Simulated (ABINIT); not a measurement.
**Li3OBr (Pm-3m): G0W0 in ABINIT against the bands in the screening**

How does the gap of Li3OBr (Pm-3m) converge in the bands in the screening?

Calculated with ABINIT 10.8.3; LDA and many-body steps on it, plane waves.

## 1. Starting point

The structure is cubic, space group Pm-3m (No. 221). Conventional cell: a = 3.949 Å, b = 3.949 Å, c = 3.949 Å, α = 90.00°, β = 90.00°, γ = 90.00°. Nearest to Li lie 2 O at 1.97 Å and 8 Li at 2.79 Å and 4 Br at 2.79 Å. Nearest to Br lie 12 Li at 2.79 Å. Nearest to O lie 6 Li at 1.97 Å. Farther neighbours and most contacts between anions are not listed.

As a file:

```cif
data_structure
_symmetry_space_group_name_H-M 'P 1'
_symmetry_Int_Tables_number 1
_cell_length_a 3.9486
_cell_length_b 3.9486
_cell_length_c 3.9486
_cell_angle_alpha 90.000
_cell_angle_beta 90.000
_cell_angle_gamma 90.000
_cell_volume 61.57
loop_
_atom_site_label
_atom_site_type_symbol
_atom_site_fract_x
_atom_site_fract_y
_atom_site_fract_z
_atom_site_occupancy
Li1 Li 0.50000 0.00000 0.00000 1
Li2 Li 0.00000 0.00000 0.50000 1
Li3 Li 0.00000 0.50000 0.00000 1
Br4 Br 0.50000 0.50000 0.50000 1
O5 O 0.00000 0.00000 0.00000 1
```

The cell and positions are those that the Materials Project relaxed with its own functionals (PBE, PBE+U or r2SCAN), kept fixed.

## 2. Screening, 2×2×2 mesh, 19 bands, screening to 106.1 eV

This step: ABINIT 10.8.3; RPA screening on LDA, plane waves, norm-conserving pseudopotentials.

The RPA dielectric matrix is built and inverted for each q.

The input, run.abi:

```
acell 3*1.0 Angstrom
rprim 
  3.948643000000 0.000000000000 0.000000000000
  0.000000000000 3.948643000000 0.000000000000
  0.000000000000 0.000000000000 3.948643000000
ntypat 3
znucl 3 35 8
natom 5
typat 1 1 1 2 3
xred 
  0.500000000000 0.000000000000 0.000000000000
  0.000000000000 0.000000000000 0.500000000000
  0.000000000000 0.500000000000 0.000000000000
  0.500000000000 0.500000000000 0.500000000000
  0.000000000000 0.000000000000 0.000000000000
pp_dirpath "pseudos"
pseudos "Li.upf, Br.upf, O.upf"
ecut 36
ngkpt 2 2 2
nshiftk 1
shiftk 0 0 0
kptopt 1
chksymbreak 0
istwfk *1
occopt 1
irdwfk 1
optdriver 3
nband 19
ecuteps 3.9
inclvkb 2
awtr 1
symchi 1
indata_prefix "in"
outdata_prefix "out"
tmpdata_prefix "tmp"
```

On the command line:

```
OMP_NUM_THREADS=1 mpirun -n 4 abinit run.abi > log
```

The program printed:

```text
.Version 10.8.3 of ABINIT. v10.8.2 released Aug 2026.

 Symmetries : space group Pm -3 m (#221); Bravais cP (primitive cubic)
[... echo of the input left out ...]
== DATASET  1 ==================================================================
-   mpi_nproc: 4, omp_nthreads: 1 (-1 if OMP is not activated)

--- !DatasetInfo
iteration_state: {dtset: 1, }
dimensions: {natom: 5, nkpt: 4, mband: 19, nsppol: 1, nspinor: 1, nspden: 1, mpw: 4337, }
cutoff_energies: {ecut:  36.0, pawecutdg:  -1.0, }
electrons: {nelect:   2.20000000E+01, charge:   0.00000000E+00, occopt:   1.00000000E+00, tsmear:   1.00000000E-02, }

 SCREENING: Calculation of the susceptibility and dielectric matrices

 Based on a program developped by R.W. Godby, V. Olevano, G. Onida, and L. Reining.
 Incorporated in ABINIT by V. Olevano, G.-M. Rignanese, and M. Torrent.
.Using double precision arithmetic ; gwpc =  8

[... cell and pseudopotentials left out ...]
--------------------------------------------------------------------------------

 ==== K-mesh for the wavefunctions ====
 Number of points in the irreducible wedge :     4
[... list of points left out ...]
 Together with 48 symmetry operations and time-reversal symmetry
 yields     8 points in the full Brillouin Zone.

 ==== Q-mesh for the screening function ====
 Number of points in the irreducible wedge :     4
[... list of points left out ...]
 Together with 48 symmetry operations and time-reversal symmetry
 yields     8 points in the full Brillouin Zone.

 setmesh: FFT mesh size selected  =    27x   27x   27
          total number of points  =        19683

 vcoul_init : cutoff-mode = AUXILIARY_FUNCTION
 q-points for optical limit:   1
     1)      0.000010    0.000020    0.000030

- screening: taking advantage of time-reversal symmetry
- Maximum band index for partially occupied states nbvw = 11
- Remaining bands to be divided among processors   nbcw = 8
- Number of bands treated by each node ~2

 Number of electrons calculated from density =   22.0000; Expected =   22.0000
 average of density, n =  0.052952
 r_s =    1.6520
 omega_plasma =   22.1971 [eV]

 calculating chi0 at frequencies [eV] :
  1    0.000000E+00    0.000000E+00
  2    0.000000E+00    2.219713E+01

--------------------------------------------------------------------------------
  q-point number  1        q = ( 0.000000, 0.000000, 0.000000) [r.l.u.]
--------------------------------------------------------------------------------
[... chi0 elements left out ...]
 For q-point:  0.000010 0.000020 0.000030
  dielectric constant =   4.3018
  dielectric constant without local fields =   4.6930

  Average fulfillment of the sum rule on Im[epsilon] for q-point    1 :     12.15  [%]
[... wings left out ...]
  q-point number  2        q = ( 0.500000, 0.000000, 0.000000) [r.l.u.]
--------------------------------------------------------------------------------
[... chi0 elements left out ...]
  Average fulfillment of the sum rule on Im[epsilon] for q-point    2 :     22.22  [%]

 [... 2 further q-points ...]
```

Elapsed: 4.3 s, on 4 MPI ranks of Arm Neoverse N1, shared host; peak memory 0.23 GiB.

This step gave:

* ε∞ with local fields, on this mesh, along the program's q direction: 4.302
* the same without local fields: 4.693
* plasma frequency: 22.20 eV
* plane waves in the screening matrix: 171

Local fields lower ε∞ by 8 %. On a Γ-centred mesh this coarse the value itself is usually too large, while a short band sum pulls it down.

## 3. 19 bands

The self-energy is evaluated for the states that the input lists, and the levels follow from it, in one-shot runs by the linearised quasiparticle equation.

This step: G0W0 on LDA, plane waves, norm-conserving pseudopotentials.

run.abi: that of step 2 with these lines changed.

```diff
@@ -26,8 +26,17 @@
 irdwfk 1
-optdriver 3
-nband 19
+optdriver 4
+nband 36
+gwcalctyp 0
+ecutsigx 36
+symsigma 1
+nkptgw 2
+kptgw 
+  0.5000000000 0.5000000000 0.0000000000
+  0.0000000000 0.0000000000 0.0000000000
+bdgw 
+  10 13
+  9 14
 ecuteps 3.9
-inclvkb 2
-awtr 1
-symchi 1
+irdscr 1
+ppmodel 1
 indata_prefix "in"
```

The program printed:

```text
.Version 10.8.3 of ABINIT. v10.8.2 released Aug 2026.

 Symmetries : space group Pm -3 m (#221); Bravais cP (primitive cubic)
[... echo of the input left out ...]
== DATASET  1 ==================================================================
-   mpi_nproc: 4, omp_nthreads: 1 (-1 if OMP is not activated)

--- !DatasetInfo
iteration_state: {dtset: 1, }
dimensions: {natom: 5, nkpt: 4, mband: 36, nsppol: 1, nspinor: 1, nspden: 1, mpw: 4337, }
cutoff_energies: {ecut:  36.0, pawecutdg:  -1.0, }
electrons: {nelect:   2.20000000E+01, charge:   0.00000000E+00, occopt:   1.00000000E+00, tsmear:   1.00000000E-02, }

 SIGMA: Calculation of the GW corrections

 Based on a program developped by R.W. Godby, V. Olevano, G. Onida, and L. Reining.
 Incorporated in ABINIT by V. Olevano, G.-M. Rignanese, and M. Torrent.
.Using double precision arithmetic ; gwpc =  8

[... cell and pseudopotentials left out ...]
--------------------------------------------------------------------------------

 ==== K-mesh for the wavefunctions ====
 Number of points in the irreducible wedge :     4
[... list of points left out ...]
 Together with 48 symmetry operations and time-reversal symmetry
 yields     8 points in the full Brillouin Zone.

 ==== Q-mesh for screening function ====
 Number of points in the irreducible wedge :     4
[... list of points left out ...]
 Together with 48 symmetry operations and time-reversal symmetry
 yields     8 points in the full Brillouin Zone.

 vcoul_init : cutoff-mode = AUXILIARY_FUNCTION
 q-points for optical limit:   1
     1)      0.000010    0.000020    0.000030
 setmesh: FFT mesh size selected  =    45x   45x   45
          total number of points  =        91125

 Number of electrons calculated from density =   22.0000; Expected =   22.0000
 average of density, n =  0.052952
 r_s =    1.6520
 omega_plasma =   22.1971 [eV]

 === KS Band Gaps ===
  >>>> For spin  1
   Minimum direct gap =   4.2527 [eV], located at k-point      :   0.5000  0.5000  0.0000
   Fundamental gap    =   4.2527 [eV], Top of valence bands at :   0.5000  0.5000  0.0000
                                       Bottom of conduction at :   0.5000  0.5000  0.0000
 SIGMA fundamental parameters:
 PLASMON POLE MODEL  1
 number of plane-waves for SigmaX                 4337
 number of plane-waves for SigmaC and W            171
 number of plane-waves for wavefunctions          4337
 number of bands                                    36
 number of independent spin polarizations            1
 number of spinorial components                      1
 number of k-points in IBZ                           4
 number of q-points in IBZ                           4
 number of symmetry operations                      48
 number of k-points in BZ                            8
 number of q-points in BZ                            8
 number of frequencies for dSigma/dE                 9
 frequency step for dSigma/dE [eV]                0.25
 number of omega for Sigma on real axis              0
 max omega for Sigma on real axis  [eV]           0.00
 zcut for avoiding poles [eV]                     0.10

 EPSILON^-1 parameters (SCR file):
 dimension of the eps^-1 matrix on file            171
 dimension of the eps^-1 matrix used               171
 number of plane-waves for wavefunctions          4337
 number of bands                                    19
 number of q-points in IBZ                           4
 number of frequencies                               2
 number of real frequencies                          1
 number of imag frequencies                          1

 matrix elements of self-energy operator (all in [eV])

 Perturbative Calculation

--- !SelfEnergy_ee
iteration_state: {dtset: 1, }
kpoint     : [   0.500,    0.500,    0.000, ]
spin       : 1
KS_gap     :    4.253
QP_gap     :    6.475
Delta_QP_KS:    2.222
data: !SigmaeeData |
     Band     E0 <VxcDFT>   SigX SigC(E0)      Z dSigC/dE  Sig(E)    E-E0       E
       10   1.879 -17.936 -22.847   4.374   0.754  -0.326 -18.341  -0.404   1.475
       11   1.879 -17.936 -22.847   4.374   0.754  -0.326 -18.341  -0.404   1.475
       12   6.132  -8.594  -3.577  -2.839   0.835  -0.198  -6.776   1.818   7.950
       13   7.831 -10.111  -5.108  -2.763   0.830  -0.204  -8.250   1.860   9.691

--- !SelfEnergy_ee
iteration_state: {dtset: 1, }
kpoint     : [   0.000,    0.000,    0.000, ]
spin       : 1
KS_gap     :    4.876
QP_gap     :    7.111
Delta_QP_KS:    2.235
data: !SigmaeeData |
     Band     E0 <VxcDFT>   SigX SigC(E0)      Z dSigC/dE  Sig(E)    E-E0       E
        9   1.464 -16.850 -21.555   4.152   0.762  -0.313 -17.271  -0.421   1.043
       10   1.464 -16.850 -21.555   4.152   0.762  -0.313 -17.271  -0.421   1.043
       11   1.464 -16.850 -21.555   4.152   0.762  -0.313 -17.271  -0.421   1.043
       12   6.340 -10.237  -5.215  -2.830   0.827  -0.209  -8.424   1.814   8.154
       13   8.012  -8.680  -3.736  -2.901   0.831  -0.204  -6.983   1.697   9.709
       14   8.012  -8.680  -3.736  -2.901   0.831  -0.204  -6.983   1.697   9.709

== END DATASET(S) ==============================================================
================================================================================

 -outvars: echo values of variables after computation  --------
           etotal      0.0000000000E+00
            nband          36
             nkpt           4
          spgroup         221
 [... the other variables as echoed above ...]

 Calculation completed.
```

Elapsed: 5.7 s, on 4 MPI ranks; peak memory 0.23 GiB; 22 s of CPU time.

Numbers from this step:

| Property | Result |
| --- | --- |
| G0W0 gap on the points computed | 6.475 eV |
| starting gap on the mesh | 4.253 eV |
| k of the valence top | 0.5, 0.5, 0 |
| k of the conduction bottom | 0.5, 0.5, 0 |
| Z at the valence top | 0.754 |
| Z at the conduction bottom | 0.835 |
| least direct G0W0 gap on the computed points | 6.475 eV |

The gap on the mesh goes from 4.25 eV to 6.47 eV, a correction of +2.22 eV.

## 4. Screening, 2×2×2 mesh, 36 bands, screening to 106.1 eV

This step: RPA screening on LDA, plane waves, norm-conserving pseudopotentials.

run.abi: that of step 3 with these lines changed.

```diff
@@ -26,17 +26,8 @@
 irdwfk 1
-optdriver 4
+optdriver 3
 nband 36
-gwcalctyp 0
-ecutsigx 36
-symsigma 1
-nkptgw 2
-kptgw 
-  0.5000000000 0.5000000000 0.0000000000
-  0.0000000000 0.0000000000 0.0000000000
-bdgw 
-  10 13
-  9 14
 ecuteps 3.9
-irdscr 1
-ppmodel 1
+inclvkb 2
+awtr 1
+symchi 1
 indata_prefix "in"
```

The program printed:

```text
.Version 10.8.3 of ABINIT. v10.8.2 released Aug 2026.

 Symmetries : space group Pm -3 m (#221); Bravais cP (primitive cubic)
[... echo of the input left out ...]
== DATASET  1 ==================================================================
-   mpi_nproc: 4, omp_nthreads: 1 (-1 if OMP is not activated)

--- !DatasetInfo
iteration_state: {dtset: 1, }
dimensions: {natom: 5, nkpt: 4, mband: 36, nsppol: 1, nspinor: 1, nspden: 1, mpw: 4337, }
cutoff_energies: {ecut:  36.0, pawecutdg:  -1.0, }
electrons: {nelect:   2.20000000E+01, charge:   0.00000000E+00, occopt:   1.00000000E+00, tsmear:   1.00000000E-02, }

 SCREENING: Calculation of the susceptibility and dielectric matrices

 Based on a program developped by R.W. Godby, V. Olevano, G. Onida, and L. Reining.
 Incorporated in ABINIT by V. Olevano, G.-M. Rignanese, and M. Torrent.
.Using double precision arithmetic ; gwpc =  8

[... cell and pseudopotentials left out ...]
--------------------------------------------------------------------------------

 ==== K-mesh for the wavefunctions ====
 Number of points in the irreducible wedge :     4
[... list of points left out ...]
 Together with 48 symmetry operations and time-reversal symmetry
 yields     8 points in the full Brillouin Zone.

 ==== Q-mesh for the screening function ====
 Number of points in the irreducible wedge :     4
[... list of points left out ...]
 Together with 48 symmetry operations and time-reversal symmetry
 yields     8 points in the full Brillouin Zone.

 setmesh: FFT mesh size selected  =    27x   27x   27
          total number of points  =        19683

 vcoul_init : cutoff-mode = AUXILIARY_FUNCTION
 q-points for optical limit:   1
     1)      0.000010    0.000020    0.000030

- screening: taking advantage of time-reversal symmetry
- Maximum band index for partially occupied states nbvw = 11
- Remaining bands to be divided among processors   nbcw = 25
- Number of bands treated by each node ~6

 Number of electrons calculated from density =   22.0000; Expected =   22.0000
 average of density, n =  0.052952
 r_s =    1.6520
 omega_plasma =   22.1971 [eV]

 calculating chi0 at frequencies [eV] :
  1    0.000000E+00    0.000000E+00
  2    0.000000E+00    2.219713E+01

--------------------------------------------------------------------------------
  q-point number  1        q = ( 0.000000, 0.000000, 0.000000) [r.l.u.]
--------------------------------------------------------------------------------
[... chi0 elements left out ...]
 For q-point:  0.000010 0.000020 0.000030
  dielectric constant =   4.4699
  dielectric constant without local fields =   5.0096

  Average fulfillment of the sum rule on Im[epsilon] for q-point    1 :     35.42  [%]
[... wings left out ...]
  q-point number  2        q = ( 0.500000, 0.000000, 0.000000) [r.l.u.]
--------------------------------------------------------------------------------
[... chi0 elements left out ...]
  Average fulfillment of the sum rule on Im[epsilon] for q-point    2 :     48.63  [%]

 [... 2 further q-points ...]
```

Run time: 6 s. Hardware: 4 MPI ranks; peak memory 0.24 GiB; 24 s of CPU time.

This step gave:

```
ε∞ with local fields, on this mesh, along the program's q direction : 4.470
the same without local fields                                       : 5.010
plasma frequency                                                    : 22.20 eV
plane waves in the screening matrix                                 : 171
```

(Continued in part 2 of 2.)

[Paths, hosts, dates, memory and timing lines, banners, echoed tables and standing remarks are left out of the program output.]

[Logs are printed without paths, hosts, clocks, repeated set-up lines and the standing remarks that a program may print on its own settings, such as how far it seeks lower states.]

[Runs of the session that timed out or met a known fault of the program may be left out.]

[Hosts, paths, dates, database ids (printed as entryN), source tags and the programs' standing remarks are cut or masked in the printed files.]

[G0W0 gaps are taken among the corrected bands and points alone; a level outside them can change the order at an edge.]

[Where the unnamed code stands beside ABINIT at settings called matched, ABINIT's density can come from a denser mesh and the files from another edition; pairs whose starting gaps differed by over 0.03 eV were left out, so agreement reads better than it is.]
